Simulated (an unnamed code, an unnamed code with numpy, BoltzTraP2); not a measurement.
# C (Diamond): electron mobility, impurity against temperature, fitted and tested on a withheld row

System: C (Diamond), 2 C in the cell, space group Fd-3m. Cell as run: a = 2.522, b = 2.522, c = 2.522 Å, angles 60.0, 60.0, 60.0°, 2 atoms. From the study “What limits the mobility in C (Diamond)”.

Method: DFT PBEsol, scalar-relativistic, plane waves, PAW (unnamed code). Settings shared by all rows: cutoff 420 eV. The crystal has no polar mode, so only acoustic and impurity scattering are counted; intervalley and optical deformation scattering would lower the mobility. These are closed-form models on parabolic, isotropic bands, good for trends. They leave out intervalley, optical deformation and piezoelectric scattering, so where polar coupling is weak the mobilities can be several times too high, for holes up to ten times. Semilocal functionals usually give gaps that are too small, and light masses that are too light along with them. The cell is held at the given size, where this functional leaves a pressure of -4.8 GPa; gaps, masses and elastic constants belong to that cell.

Models at n = N_ionised = 1e16 cm^-3; no intervalley or optical deformation scattering.

Computed values, one withheld:

```
temperature (K)  electron mobility, impurity (cm²/Vs)
            100                                  4070
            150                                  6440
            200                                  9020
            300                                     ?
            400                                 21000
            500                                 27700
            700                                 42500
```

Q: What electron mobility, impurity should the row at temperature = 300 K hold? Fit a suitable law to the other rows.

**Law.** Phonon-limited mobilities often follow a power of the temperature over a limited range, a straight line of ln μ against ln T. Only rows from 200 K up are used. In symbols, ln μ = c0 + c1 ln T, with electron mobility, impurity in cm²/Vs.

**Fit.** Least squares on 4 rows: the means are 6.01388 for ln T and 9.9865 for ln μ; the sums about the means are Sxx = 0.841449 and Sxy = 1.03906. So c1 = Sxy/Sxx = 1.2348 and c0 = 9.9865 − c1 × 6.01388 = 2.5603.

```
temperature (K)    ln T     ln μ  computed      fit  computed − fit
            200  5.2983   9.1072      9020   8979.0            41.0
            400  5.9915   9.9523     21000  21133.3          -133.3
            500  6.2146  10.2292     27700  27836.1          -136.1
            700  6.5511  10.6573     42500  42175.6           324.4
```

The exponent is c1 = 1.23, so μ goes as T^1.2 over this range.

**Prediction.** At temperature = 300 K, ln T = 5.7038, the fit gives ln μ = 9.6034, so the law predicts 14814.4 cm²/Vs. The computed value is 14700 cm²/Vs, 114.4 below the prediction (0.8 % of it). The row lies between fitted rows, so this is an interpolation.

Measured cost of this study's runs, whether or not they are used above (PBEsol, C, 2 atoms), all on 4 threads of Intel Xeon Platinum 8559C (Emerald Rapids), shared host:

| program | run | k-mesh | cutoff | dense mesh | runs | wall time |
| --- | --- | --- | --- | --- | --- | --- |
| unnamed code | SCF | 8×8×8 | 420 eV | – | 3 | 0.18 to 0.47 s each |
| unnamed code | SCF | 12×12×12 | 420 eV | – | 1 | 0.27 s |
| unnamed code | SCF, dense-mesh levels and bands, from a saved state | 12×12×12 | 420 eV | 24×24×24 | 1 | 0.63 s |
| unnamed code | SCF and states at listed k-points, from a saved state | 12×12×12 | 420 eV | – | 3 | 0.32 to 0.37 s each |
| BoltzTraP2 | BoltzTraP2 interpolation and integration | – | – | 24×24×24 | 1 | 9.7 s |
| unnamed code | SCF and states at listed k-points | 8×8×8 | 420 eV | – | 4 | 0.23 to 0.31 s each |
| unnamed code | relaxation of atoms and states at listed k-points | 8×8×8 | 420 eV | – | 2 | 0.59 to 0.65 s each |
| unnamed code | DFPT phonons | 12×12×12 | 420 eV | – | 1 | 4.3 s |

[Launcher and loader lines and one remark on files are left out of these logs.]

[Logs are printed without paths, hosts, clocks, repeated set-up lines and the standing remarks that a program may print on its own settings, such as how far it seeks lower states.]

[Hosts, paths, dates, database ids (printed as entryN), source tags and the programs' standing remarks are cut or masked in the printed files.]
